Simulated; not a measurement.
**CsBr (Pm-3m):Br_i (4-fold void), thermodynamic levels from a 54-atom cell**

Aim: at which Fermi levels does Br_i (4-fold void) in CsBr (Pm-3m) change its charge? The model is a cell of 54 host atoms with 1 Br put in.

Calculated with an electronic-structure code; place-levels on PBEsol runs: charge-transition levels and formation energies with image-charge correction and potential alignment at the atomic sites; PAW set soft_1.

**1. Set-up**

The cell holds 55 atoms: 27 Cs and 28 Br. Its edges and angles: a = 12.728 Å, b = 12.728 Å, c = 12.728 Å, α = 90.0°, β = 90.0°, γ = 90.0°. It derives from CsBr (space group Pm-3m). Nearest the centre at fractional (0.667, 0.167, 0.750): Br55 at 0.00 Å, Cs47 at 2.37 Å, Br42 at 2.37 Å, Br24 at 2.37 Å, Cs41 at 2.37 Å, Cs43 at 3.82 Å, Br40 at 3.82 Å, Cs37 at 3.82 Å.

Screening for the image-charge correction: ε∞ = 2.98, ε0 = 12.13, from a response run on this crystal (DFPT, PBEsol) at that run's own cell.

The cell's shortest repeat is 12.7 Å.

**2. Charge states**

A transition level is the Fermi level at which two charge states cost the same, so each charge needs its own total energy, at its own relaxed structure.

Each atom starts 0.05 Å or so off its site in a random direction: a symmetric start keeps its symmetry, and would miss off-centre moves and Jahn–Teller distortions. Forces are taken at one point at (¼, ¼, ¼). The cell holds 1 electron more than the neutral one, with a uniform background that keeps it neutral on the whole.

The sampling was tested on the host first: at the k-points planned (1x1x1 shifted 0.25 0.25 0.25) its energy lies 0.000 eV an atom from the dense-mesh value, under the bound of 0.02 eV set for this test; that bounds the host's error, not the defect's.

One state's input; the others differ in charge, spin, start and seed, and in occupations where the table says so.

The input, qm1.relax/input.yaml:

```yaml
crystal:
  lattice:
    - [12.72793179, 0.0, 0.0]
    - [0.0, 12.72793179, 0.0]
    - [0.0, 0.0, 12.72793179]
  atoms:
    - { symbol: Cs, position: [0.0, 0.0, 0.0] }
    - { symbol: Br, position: [0.16666667, 0.16666667, 0.16666667] }
[... 2 atom lines left out ...]
    - { symbol: Cs, position: [0.0, 0.0, 0.66666667] }
[... 1 atom line left out ...]
    - { symbol: Cs, position: [0.0, 0.33333333, 0.0] }
[... 3 atom lines left out ...]
    - { symbol: Cs, position: [0.0, 0.33333333, 0.66666667] }
[... 10 atom lines left out ...]
    - { symbol: Br, position: [0.5, 0.16666667, 0.5] }
    - { symbol: Cs, position: [0.33333333, 0.0, 0.66666667] }
    - { symbol: Br, position: [0.5, 0.16666667, 0.83333333] }
[... 4 atom lines left out ...]
    - { symbol: Cs, position: [0.33333333, 0.33333333, 0.66666667] }
    - { symbol: Br, position: [0.5, 0.5, 0.83333333] }
[... 5 atom lines left out ...]
    - { symbol: Br, position: [0.5, 0.83333333, 0.83333333] }
    - { symbol: Cs, position: [0.66666667, 0.0, 0.0] }
[... 2 atom lines left out ...]
    - { symbol: Br, position: [0.83333333, 0.16666667, 0.5] }
    - { symbol: Cs, position: [0.66666667, 0.0, 0.66666667] }
    - { symbol: Br, position: [0.83333333, 0.16666667, 0.83333333] }
    - { symbol: Cs, position: [0.66666667, 0.33333333, 0.0] }
[... 2 atom lines left out ...]
    - { symbol: Br, position: [0.83333333, 0.5, 0.5] }
    - { symbol: Cs, position: [0.66666667, 0.33333333, 0.66666667] }
    - { symbol: Br, position: [0.83333333, 0.5, 0.83333333] }
[... 5 atom lines left out ...]
    - { symbol: Br, position: [0.83333333, 0.83333333, 0.83333333] }
    - { symbol: Br, position: [0.666667, 0.166667, 0.75] }
  host:
    repeats: [3, 3, 3]
    atoms:
      - { symbol: Cs, position: [0.0, 0.0, 0.0] }
      - { symbol: Br, position: [0.5, 0.5, 0.5] }
total_charge: -1
basis:
  ecutwfc: 420
  xc_grid: 2
hamiltonian:
  xc: pbesol
  pseudopotentials: { kind: paw, paw: { folder: soft_1 }, xc_functional: pbe }
kpoints:
  mp_grid: { grid: [1, 1, 1], shift: [0.25, 0.25, 0.25] }
scf:
  occupations: { method: fixed }
  max_iter: 100
output:
  forces: true
  charged_corrections:
    epsilon: 2.98
    static_epsilon: 12.13
    defect_position: [0.666667, 0.166667, 0.75]
relax:
  f_tol: 0.02
  max_steps: 80
  random_displacement: { amplitude: 0.05, seed: 607 }
checkpoint:
  write: "../qm1.relax.run"
  compress: false
  write_wavefunctions: true
  write_every: 100000
```

The run is started by

```bash
$ dft run input.yaml --threads 8 --pin off --max-ram 15073MiB --backend cpu --events-out ev --progress --plain --runs-dir out
```

Defect states can disperse in a cell of this size, so the energy is taken again at a 2×2×2 shifted mesh, on the relaxed structure.

The run of this state that the levels use, under PBEsol:

The input, qm1.point/input.yaml:

```yaml
crystal:
  checkpoint: "../qm1.relax.run"
  host: checkpoint
total_charge: -1
basis:
  ecutwfc: 420
  xc_grid: 2
hamiltonian:
  xc: pbesol
  pseudopotentials: { kind: paw, paw: { folder: soft_1 }, xc_functional: pbe }
kpoints:
  mp_grid: { grid: [2, 2, 2], shift: [0.5, 0.5, 0.5] }
scf:
  occupations: { method: fermi_dirac, width: 0.01 }
  max_iter: 100
output:
  forces: true
  eigenvalues: true
  charged_corrections:
    epsilon: 2.98
    static_epsilon: 12.13
    defect_position: [0.666667, 0.166667, 0.75]
  eigenstates: { localisation: true }
  populations: true
  band_densities: [{ bands: [v1, v1] }, { bands: [c1, c1] }]
  write_density: true
  write_potential: true
  volumetric_format: npy
checkpoint:
  read: "../qm1.relax.run"
  write: "../qm1.point.run"
  compress: false
  write_wavefunctions: false
  write_every: 100000
```

Relaxations under PBEsol at one point at (¼, ¼, ¼); times on 8 threads of Arm Neoverse V2, shared host:

```
charge  moment (μB)  occupations    outcome  steps  largest displacement against the far atoms (Å)     time
    −1            0        fixed  converged      9                                            0.94     86 s
     0            1        fixed  converged      8                                            1.04  3.1 min
    +1            0        fixed  converged     14                                            1.37  2.9 min
```

Single points under PBEsol at a 2×2×2 shifted mesh; times on 8 threads of Arm Neoverse V2, shared host:

| charge | moment (μB) | occupations | outcome | time |
| --- | --- | --- | --- | --- |
| −1 | 0 | fermi-dirac | converged | 94 s |
| 0 | 1 | fermi-dirac | converged | 3.2 min |
| +1 | 0 | fermi-dirac | converged | 1.8 min |

Distances (Å) from Br55 to the nearest atoms after relaxation with PBEsol:

| charge | moment (μB) | 1. | 2. | 3. | 4. | 5. | 6. |
| --- | --- | --- | --- | --- | --- | --- | --- |
| −1 | 0 | Cs 3.08 | Cs 3.08 | Br 3.21 | Br 3.23 | Cs 3.42 | Cs 3.44 |
| 0 | 1 | Br 2.92 | Br 2.92 | Cs 3.30 | Cs 3.30 | Cs 3.31 | Cs 3.31 |
| +1 | 0 | Br 2.47 | Br 2.89 | Cs 3.43 | Cs 3.43 | Cs 3.43 | Cs 3.43 |

**3. place-levels, PBEsol**

A charged cell interacts with its images and the background, and its potential has another zero than the host's. place-levels removes the first by a point-charge model, screened by the static dielectric constant since the ions have relaxed around the charge, and the second by comparing potentials at atoms far from the defect.

The host is a run of the defect-free crystal in the same cutoffs, grids and k-points, so that basis and sampling errors cancel in part in the differences. The host is run in a cell of 2 atoms on a matching mesh. Its band edges are searched through the zone by a band path, so the gap is smaller than, or equal to, that on the mesh. Chemical potentials are energies per atom of Br (solid Br2 (Cmce)), run with the same functional and cutoff.

The input, levels.point.yaml:

```yaml
host:
  run: host.point.run
states: [qm1.point.run, q0_M1.point.run, qp1.point.run]
geometry_from:
  qm1.point.run: qm1.relax.run
  q0_M1.point.run: q0_M1.relax.run
  qp1.point.run: qp1.relax.run
chemical_potentials:
  Br:
    energy: -2736.484622
    dataset: "<sha256 of the dataset>"
epsilon: 2.98
static_epsilon: 12.13
vertical:
  - { from: qm1.point.run, to: qm1.point_neutral.run }
  - { from: qp1.point.run, to: qp1.point_neutral.run }
```

The run is started by

```bash
$ dft place-levels levels.point.yaml -- --threads 8 --pin off --max-ram 15073MiB
```

Numbers of over 12 decimals in the logs are rounded to 6 here.

Log:

```text
[... repeated set-up lines and file paths are left out, and long positions are rounded to six places ...]
(+1/0) 1.465 eV above the valence edge, 2.981 eV under the conduction edge
(0/-1) 2.099 eV above the valence edge, 2.347 eV under the conduction edge
formation energy of charge +1: -0.233 eV with the Fermi level at the valence edge
formation energy of charge 0: +1.232 eV with the Fermi level at the valence edge
formation energy of charge -1: +3.331 eV with the Fermi level at the valence edge
vertical -1 to 0: no energy, since no alignment is typed
  the change from vertical[0].from (qm1.point.run) to vertical[0].to (qm1.point_neutral.run): by its potential at epsilon 2.98 it stands at 0.675 0.167 0.833, with an rms radius of about 3.6 Å (3.3 0.6 1.4 Å across the planes of the cell's vectors); [...]
vertical +1 to 0: no energy, since no alignment is typed
  the change from vertical[1].from (qp1.point.run) to vertical[1].to (qp1.point_neutral.run): by its potential at epsilon 2.98 it stands at 0.501 0.167 0.832, with an rms radius of about 3.8 Å (3.8 0.0 0.0 Å across the planes of the cell's vectors); [...]
  edges by pbesol, gap 4.446 eV; the host is sampled to repeats of 36.00 Å
  the defect's cells are sampled to repeats of 36.00 Å, like sampling
  charge +1: -227541.3141 eV with its correction of +0.251 eV, at epsilon 12.13, aligned at sites: +0.1191 eV, mean over 26 atomic sites at or beyond 6.36 Å from the defect at [0.6667, 0.1667, 0.7500], with +0.004402 for the charge's moments and without [...]
  charge 0: +0.000 eV for its dipole among its images, +0.000 omitted
  charge -1: -227531.1942 eV with its correction of +0.050 eV, at epsilon 12.13, aligned at sites: +0.0823 eV, mean over 26 atomic sites at or beyond 6.36 Å from the defect at [0.6667, 0.1667, 0.7500], with +0.000000 for the charge's moments and without [...]
  of states[2] (qp1.point.run): it parts from the run at its places by a charge that spreads by about 3.8 Å along one vector (2.2 Å or more is wide), by its potential at epsilon 2.98, taken for that of held ions (one typed too small widens it), where the cell [...]
  of states[1] (q0_M1.point.run): its displacements don't fall off away from the defect: farther atoms stand 0.047 Å off the host's places. [...]
  of states[0] (qm1.point.run): it parts from the run at its places by a charge that spreads by about 3.3 Å along one vector (2.2 Å or more is wide), by its potential at epsilon 2.98, taken for that of held ions (one typed too small widens it), where the cell [...]
  of vertical[0].from (qm1.point.run): its displacements don't fall off away from the defect: farther atoms stand 0.082 Å off the host's places. [...]
  of vertical[0].to (qm1.point_neutral.run): its displacements don't fall off away from the defect: farther atoms stand 0.082 Å off the host's places. [...]
  of vertical[1].from (qp1.point.run): its displacements don't fall off away from the defect: farther atoms stand 0.015 Å off the host's places. [...]
  of vertical[1].to (qp1.point_neutral.run): its displacements don't fall off away from the defect: farther atoms stand 0.015 Å off the host's places. [...]
```

The job ended after 0.27 s (8 threads of Arm Neoverse V2, shared host).

Levels between the charges placed, in eV above the valence top:

```csv
,gap (eV),(+1/0),(0/−1)
PBEsol,4.45,1.47,2.10
```

Corrections by state:

| charge | moment (μB) | image terms and alignment (eV) | band filling (eV) | ε used | over the lowest of its charge, as the program ranks them, band filling apart (eV) |
| --- | --- | --- | --- | --- | --- |
| +1 | 0.0 | 0.251 | - | 12.13 | 0.000 |
| 0 | 1.0 | 0.000 | - | - | 0.000 |
| −1 | 0.0 | 0.050 | - | 12.13 | 0.000 |

The charged structures listed were also run neutral, and place-levels reads from each pair, by the potential or the spins, how wide the charge is by which they differ; that can be the carrier of either run.

```csv
charge,rms radius (Å),spread where it is widest against the cell (Å),wide from (Å),reading
+1,3.8,3.80,2.20,wide
−1,3.6,3.28,2.20,wide
```

The neutral runs of these pairs need not share the spin of the lowest neutral state, and very wide values only mean spread over the cell.

From the program's caveats on the states, each cut to its opening words:

- charge +1: it parts from the run at its places by a charge that spreads by about 3.8 Å along one vector (2.2 Å or more is wide), by its potential at epsilon 2.98, taken [...]
- charge +1: its alignment with the host at atomic sites is doubtful: the mean over the far sites moves by -0.1078 eV from their farther parts to their nearer, more than [...]
- charge +1: the far atoms show a dipole or second moment of the defect's charge, for which the correction takes or leaves out 0.194 eV: further moments aren't read, and [...]
- charge +1: its displacements don't fall off away from the defect: farther atoms stand 0.015 Å off the host's places
- charge 0 (1 μB): its displacements don't fall off away from the defect: farther atoms stand 0.047 Å off the host's places
- charge 0 (1 μB): flagged: stability check not made
- charge −1: it parts from the run at its places by a charge that spreads by about 3.3 Å along one vector (2.2 Å or more is wide), by its potential at epsilon 2.98, taken [...]
- charge −1: its displacements don't fall off away from the defect: farther atoms stand 0.082 Å off the host's places

The host's formation energy from the elements is -1.782 eV per atom; it sets how far the chemical potentials can move.

Limit set by the element alone; other compounds of these elements are not counted. Chemical potentials from the elements' reference states: Br 0.00 eV, Cs -3.56 eV. Formation energy by charge state (Br-rich; gap 4.45 eV):

```
charge  at valence top (eV)  at conduction bottom (eV)  correction included (eV)
    +1                -0.23                       4.21                      0.25
     0                 1.23                       1.23                      0.00
    −1                 3.33                      -1.11                      0.05
```

(Fermi level (eV), lowest formation energy (eV)): (0.00, -0.23), (0.40, 0.17), (0.81, 0.57), (1.21, 0.98), (1.62, 1.23), (2.02, 1.23), (2.43, 0.90), (2.83, 0.50), (3.23, 0.10), (3.64, -0.31), (4.04, -0.71), (4.45, -1.11)

Limit set by the element alone; other compounds of these elements are not counted. Chemical potentials from the elements' reference states: Cs 0.00 eV, Br -3.56 eV. Formation energy by charge state (Cs-rich; gap 4.45 eV):

| charge | at valence top (eV) | at conduction bottom (eV) | correction included (eV) |
| --- | --- | --- | --- |
| +1 | 3.33 | 7.78 | 0.25 |
| 0 | 4.80 | 4.80 | 0.00 |
| −1 | 6.89 | 2.45 | 0.05 |

```tsv
Fermi level (eV)	lowest formation energy (eV)
0.00	3.33
0.40	3.73
0.81	4.14
1.21	4.54
1.62	4.80
2.02	4.80
2.43	4.47
2.83	4.06
3.23	3.66
3.64	3.26
4.04	2.85
4.45	2.45
```

**4. Effect of the sampling**

The relaxations' own energies give the levels at their sampling, for comparison.

The input, levels.relax_mesh.yaml:

```yaml
host:
  run: host.relax.run
states: [qm1.relax.run, q0_M1.relax.run, qp1.relax.run]
chemical_potentials:
  Br:
    energy: -2736.484622
    dataset: "<sha256 of the dataset>"
```

The run is started by

```bash
$ dft place-levels levels.relax_mesh.yaml -- --threads 8 --pin off --max-ram 15073MiB
```

Log:

```text
(+1/0) 1.465 eV above the valence edge, 2.981 eV under the conduction edge
(0/-1) 2.099 eV above the valence edge, 2.347 eV under the conduction edge
formation energy of charge +1: -0.233 eV with the Fermi level at the valence edge
formation energy of charge 0: +1.232 eV with the Fermi level at the valence edge
formation energy of charge -1: +3.331 eV with the Fermi level at the valence edge
  edges by pbesol, gap 4.446 eV; the host is sampled to repeats of 18.00 Å
[... the lines on each state left out ...]
```

Elapsed: 0.1 s, on 8 threads.

Levels between neighbouring charges, in eV above the valence top:

```csv
,gap (eV),(+1/0),(0/−1)
"one point at (¼, ¼, ¼)",4.45,1.47,2.10
a 2×2×2 shifted mesh,4.45,1.47,2.10
```

Going from one point at (¼, ¼, ¼) to a 2×2×2 shifted mesh moves the levels that carry no band-filling term by up to 0.00 eV and formation energies against the elements by up to 0.00 eV.

**5. Another choice**

The levels are placed again with one choice changed, to see how much they rest on it.

levels.try0.yaml is levels.point.yaml with these lines changed:

```diff
-epsilon: 2.98
-static_epsilon: 12.13
+epsilon: 1.0001
+static_epsilon: 1.0001
```

The run is started by

```bash
$ dft place-levels levels.try0.yaml -- --threads 8 --pin off --max-ram 15073MiB
```

Log:

```text
(+1/0) 0.530 eV above the valence edge, 3.915 eV under the conduction edge
(0/-1) 3.036 eV above the valence edge, 1.410 eV under the conduction edge
formation energy of charge +1: +0.702 eV with the Fermi level at the valence edge
formation energy of charge 0: +1.232 eV with the Fermi level at the valence edge
formation energy of charge -1: +4.268 eV with the Fermi level at the valence edge
vertical -1 to 0: no energy, since no alignment is typed
vertical +1 to 0: no energy, since no alignment is typed
  edges by pbesol, gap 4.446 eV; the host is sampled to repeats of 36.00 Å
[... the lines on each state left out ...]
```

Elapsed: 0.27 s, on 8 threads of Arm Neoverse V2, shared host.

The change: no screening of the image charge.

Levels in eV above the valence top; the changed ones are not the defect's:

|  | gap (eV) | (+1/0) | (0/−1) |
| --- | --- | --- | --- |
| changed | 4.45 | 0.53 | 3.04 |
| as set up | 4.45 | 1.47 | 2.10 |

The largest shift is 0.94 eV.

**6. What came out**

| Quantity | Value |
| --- | --- |
| gap of the host | 4.45 eV (PBEsol) |
| level (plus 1/0) | 1.47 eV above the valence top |
| level (0/minus 1) | 2.10 eV above the valence top |
| lowest of the charges placed, just above the valence top (0.02 eV) | +1 |
| lowest of the charges placed, just below the conduction bottom (0.02 eV) | −1 |
| lowest formation energy at mid-gap of the charges run, Br-rich | 1.11 eV |
| lowest formation energy at mid-gap of the charges run, Cs-rich | 4.67 eV |

What this shows: Of the charges placed (−1, 0 and +1), the lowest changes at 1.47 eV (+1/0) and 2.10 eV (0/−1) above the valence top, in a gap of 4.45 eV. Charges above +1 and below −1 were not placed, so these runs say nothing of levels that involve them. States placed: +1 at 0 μB; 0 at 1 μB; −1 at 0 μB. Other spin states or structures, where not listed, weren't placed. At charge 0 and +1 the atom put in ends up to 1.3 Å from its starting place, so the name tells the start alone and the levels can join different sites. Going from one point at (¼, ¼, ¼) to a 2×2×2 shifted mesh moves the levels that carry no band-filling term by up to 0.00 eV and formation energies against the elements by up to 0.00 eV. The program doubts the alignment of potentials for at least one state, a sign that the cell is small. Keep in mind: PBEsol makes the gap too small and tends to spread out bound carriers; spin–orbit coupling, which can matter with heavy atoms, is left out.

[Logs are printed without paths, hosts, clocks, repeated set-up lines and the standing remarks that a program may print on its own settings, such as how far it seeks lower states.]

[Hosts, paths, dates, database ids (printed as entryN), source tags and the programs' standing remarks are cut or masked in the printed files.]

[Where a table of states has a column of steps, it counts the stored structures, which are thinned; the runs took as many ionic steps or more.]

[A defect's name tells the site on which it was built; relaxed atoms can leave that site.]

[For some hosts the program warned that the k-mesh of the response run may be too coarse for force constants and the static dielectric constant; such warnings are not shown here.]
